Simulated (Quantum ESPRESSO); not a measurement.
## Osmium: heat capacity C_V against temperature, fitted and tested on a withheld row

System: Osmium, 2 Os in the cell, space group P6_3/mmc. Cell as run: a = 2.752, b = 2.752, c = 4.347 Å, angles 90.0, 90.0, 120.0°, 2 atoms. From the study “Osmium (P6_3/mmc): phonons by linear response”.

Method: DFT PBE, scalar-relativistic, plane waves, GBRV ultrasoft pseudopotentials (Quantum ESPRESSO 7.5). Settings shared by all rows: cutoff 40 Ry, 15×15×8 k-mesh, Marzari-Vanderbilt occupations, smearing width 0.02 Ry, 3×3×2 q-mesh, acoustic sum rule “crystal”, DOS mesh 19×19×10. These are harmonic frequencies at zero temperature: anharmonic shifts and linewidths and thermal expansion are left out. Spin-orbit coupling is left out, which can matter for the heavy elements here. The q mesh stands for a supercell only 8.3 Å across, so branches between the solved wavevectors are rough.

Harmonic thermodynamic functions per atom, summed over the density of states scaled to three modes an atom; melting is ignored.

Results; the value marked ? is withheld:

| temperature (K) | heat capacity C_V (J/mol-atom/K) |
| --- | --- |
| 0 | 0.00 |
| 50 | 5.82 |
| 100 | 16.05 |
| 200 | 22.18 |
| 300 | 23.66 |
| 400 | ? |
| 500 | 24.47 |
| 600 | 24.61 |
| 700 | 24.70 |
| 800 | 24.76 |
| 900 | 24.80 |
| 1000 | 24.82 |

Fit the rows given and predict the heat capacity C_V at temperature = 400 K.

**Law.** At high temperature the harmonic heat capacity approaches 3R as C_V = 3R (1 − Θ²/20T² + b/T⁴), a parabola in 1/T², with Θ the second-moment Debye temperature. Only rows above 0.85 × 3R are used. In symbols, C_V = c0 + c1 w + c2 w², w = 10⁴/T², with heat capacity C_V in J/mol-atom/K.

**Fit.** Least squares on 8 rows gives c0 = 24.9428, c1 = -11.9539 and c2 = 3.6124.

| temperature (K) | w | computed | fit | computed − fit |
| --- | --- | --- | --- | --- |
| 200 | 0.25 | 22.18 | 22.180 | 0.000 |
| 300 | 0.11111 | 23.66 | 23.659 | 0.001 |
| 500 | 0.04 | 24.47 | 24.470 | 0.000 |
| 600 | 0.027778 | 24.61 | 24.614 | -0.004 |
| 700 | 0.020408 | 24.70 | 24.700 | 0.000 |
| 800 | 0.015625 | 24.76 | 24.757 | 0.003 |
| 900 | 0.012346 | 24.80 | 24.796 | 0.004 |
| 1000 | 0.01 | 24.82 | 24.824 | -0.004 |

The intercept, 24.94, stands against 3R = 24.94 J/(mol K). From the linear term, Θ = √(−20 × 10⁴ c1 / c0) = 310 K.

**Prediction.** At temperature = 400 K, w = 0.0625, so the law predicts 24.210 J/mol-atom/K. The computed value is 24.21 J/mol-atom/K, within one unit of its last digit of the prediction. The row lies between fitted rows, so this is an interpolation. The miss is of the size of the rounding of the printed values.

Measured cost of this study's runs, whether or not they are used above (PBE, Os, 2 atoms, k-mesh 15×15×8, cutoff 40 Ry, q-mesh 3×3×2), on shared hosts:

| program | run | hardware | wall time |
| --- | --- | --- | --- |
| Quantum ESPRESSO's ph.x | phonons by linear response | 4 MPI ranks of Arm Neoverse V1 | 88 min |
| Quantum ESPRESSO's matdyn.x | phonon density of states, Eliashberg function | 1 thread of Arm Neoverse V1 | 37 s |

Each time is that of one step. Some steps read the files of earlier runs, which need not all be listed here.

[Hosts, paths, dates, database ids (printed as entryN), source tags and the programs' standing remarks are cut or masked in the printed files.]
